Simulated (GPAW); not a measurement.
# O K edges of LiMoO2, SrCrO3 and Ti2MnO4

How do the cations around the absorber shape the O K edge?

Each spectrum comes from a core-hole supercell calculation (GPAW, LDA (with +U on some cations), excited-electron core hole (neutral cell), supercells with 5.5 to 6.8 Å between holes, Gaussian full width 0.9 eV up to 4 eV, rising linearly to 3.5 eV at 25 eV). Logs are left out.

### Step 1. The absorbers

| crystal | absorber's surroundings | own zero (eV) | rising edge (eV) | first and strongest maxima up to 24 eV above its own zero, eV (height) |
| --- | --- | --- | --- | --- |
| LiMoO2 (R-3m) | 3 Li at 2.05 Å and 3 Mo at 2.12 Å (distorted octahedral, site symmetry 3m) | 525.6 | 527.0 | 2.4 eV (3.04), 8.6 eV (1.97) and 12.7 eV (1.41) |
| SrCrO3 (Pm-3m) | 2 Cr at 1.95 Å (linear, site symmetry 4/mmm) | 522.3 | 525.6 | 3.8 eV (1.05), 4.7 eV (1.06), 7.0 eV (2.02) and 14.6 eV (2.02) |
| Ti2MnO4 (Fd-3m) | 1 Mn at 2.04 Å and 3 Ti at 2.07 Å (distorted tetrahedral, site symmetry 3m) | 526.4 | 526.4 | 0.9 eV (1.45), 2.9 eV (2.59), 5.6 eV (0.93) and 9.2 eV (1.84) |

The rising edge is the photon energy at which the scaled intensity first reaches 0.6 (total-energy differences, less 8.8 eV, the free-atom term for the hole's spin; none where the hole was spin-polarised); it carries a common error. In the free atom LDA prices this hole about 4 eV below PBE, which is itself good to a few eV.

### Step 2. The spectra

Energy from 522.3 eV, the lowest zero; each curve has a mean of 1 over its first 20 eV:

```csv
E (eV),LiMoO2,SrCrO3,Ti2MnO4
-2.00,0.00,0.00,0.00
-1.25,0.00,0.00,0.00
-0.50,0.00,0.00,0.00
0.25,0.00,0.00,0.00
1.00,0.00,0.00,0.00
1.75,0.00,0.00,0.00
2.50,0.01,0.03,0.00
3.25,0.31,0.63,0.02
4.00,0.52,1.00,0.49
4.75,0.69,1.05,1.37
5.50,2.69,0.76,1.09
6.25,2.07,1.65,1.58
7.00,0.71,2.02,2.58
7.75,0.12,1.89,1.06
8.50,0.16,1.44,0.72
9.25,0.55,0.78,0.86
10.00,1.01,0.52,0.90
10.75,1.40,0.61,0.84
11.50,1.86,0.83,1.06
12.25,1.94,1.23,1.24
13.00,1.68,1.64,1.74
13.75,1.38,1.90,1.69
14.50,1.24,2.01,1.18
15.25,1.30,1.89,0.89
16.00,1.41,1.46,0.72
16.75,1.25,0.95,0.72
17.50,0.91,0.60,0.79
18.25,0.65,0.50,0.87
19.00,0.52,0.57,0.88
19.75,0.48,0.72,0.80
20.50,0.47,0.87,0.71
21.25,0.47,0.97,0.60
22.00,0.43,0.97,0.50
22.75,0.38,0.89,0.43
23.50,0.35,0.76,0.42
24.25,0.37,0.64,0.49
25.00,0.44,0.56,0.60
25.75,0.54,0.50,0.72
26.50,0.63,0.48,0.80
27.25,0.70,0.48,0.84
28.00,0.75,0.52,0.88
28.75,0.78,0.58,0.90
29.50,0.81,0.64,0.92
30.25,0.84,0.70,0.94
31.00,0.87,0.76,0.97
31.75,0.92,0.82,1.03
```

### Step 3. Reading

After the best relative shift (up to 4 eV allowed) the most alike pair, Ti2MnO4 (Fd-3m) and LiMoO2 (R-3m), differs by 37 % r.m.s., the least alike, SrCrO3 (Pm-3m) and LiMoO2 (R-3m), by 49 %. Between 0 and 20 eV on the axis shown, these two part most near 5.6 eV, where LiMoO2 (R-3m) is higher by 2.1. The rising edges span 1.5 eV, lowest for SrCrO3 (Pm-3m). For LiMoO2 (R-3m): a K edge sees empty p states; the first features are O p mixed into the empty d states of the Mo neighbours, and the broad ones above probably into the cations' higher empty bands. For SrCrO3 (Pm-3m): a K edge sees empty p states; the first features are O p mixed into the empty d states of the Cr neighbours, and the broad ones above probably into the cations' higher empty bands. For Ti2MnO4 (Fd-3m): a K edge sees empty p states; the first features are O p mixed into the empty d states of the Mn and Ti neighbours, and the broad ones above probably into the cations' higher empty bands.

The hole lies in one spin channel, while the script sums the empty states of both and takes the lower zero; where the two channels are split, this blurs and shifts the curve. The spins start antiferromagnetically in a simple order, which needn't be the measured one; gap and edge can depend on it. Lifetime broadening is put in by hand, and intensities beyond about 20 eV depend on it. Meshes are coarse enough for small ripples in LiMoO2 (R-3m), SrCrO3 (Pm-3m) and Ti2MnO4 (Fd-3m). An odd electron count makes a spin-paired run metallic (right for a metal, not for a magnetic or distorted insulator) in LiMoO2 (R-3m). No gap over 0.35 eV is found on the unit cell's mesh (right for a metal, a fault of the functional for a small-gap or correlated insulator) in LiMoO2 (R-3m), SrCrO3 (Pm-3m) and Ti2MnO4 (Fd-3m). Some cells keep the holes under 6.5 Å apart, so shapes are probably not fully converged. The structures are entries of the Materials Project (computed), used as given.

Measured cost of this study's runs, whether or not they are used above (GPAW, cutoff 500 eV), on shared hosts:

| run | level | formula | atoms | k-mesh | spectrum's k-mesh | empty bands | core hole | hardware | runs | wall time |
| --- | --- | --- | --- | --- | --- | --- | --- | --- | --- | --- |
| SCF | LDA+U, spin-polarised | Ti2MnO4 | 14 | 3×3×3 | – | – | – | 4 MPI ranks of Arm Neoverse V2 | 2 | 45 to 48 s each |
| core-level spectrum | LDA+U, spin-polarised | Ti2MnO4 | 14 | 3×3×3 | 4×4×4 | 129 | XCH | 4 MPI ranks of Arm Neoverse V2 | 1 | 3.6 min |
| SCF | LDA+U, spin-polarised | SrCrO3 | 10 | 5×5×5 | – | – | – | 4 MPI ranks of Arm Neoverse V1 | 1 | 2.1 min |
| SCF | LDA+U, spin-polarised | SrCrO3 | 10 | 4×4×4 | – | – | – | 4 MPI ranks of Arm Neoverse V1 | 1 | 90 s |
| core-level spectrum | LDA+U, spin-polarised | SrCrO3 | 10 | 4×4×4 | 5×5×5 | 83 | XCH | 4 MPI ranks of Arm Neoverse V1 | 1 | 3 min |
| SCF | LDA | LiMoO2 | 4 | 10×10×10 | – | – | – | 4 MPI ranks of Intel Xeon 6975P-C (Granite Rapids) | 1 | 37 s |
| SCF | LDA | LiMoO2 | 28 | 3×3×3 | – | – | – | 4 MPI ranks of Intel Xeon 6975P-C (Granite Rapids) | 1 | 71 s |
| core-level spectrum | LDA | LiMoO2 | 28 | 3×3×3 | 4×4×4 | 186 | XCH | 4 MPI ranks of Intel Xeon 6975P-C (Granite Rapids) | 1 | 5.2 min |

[Logs are printed without paths, hosts, clocks, repeated set-up lines and the standing remarks that a program may print on its own settings, such as how far it seeks lower states.]

[Hosts, paths, dates, database ids (printed as entryN), source tags and the programs' standing remarks are cut or masked in the printed files.]
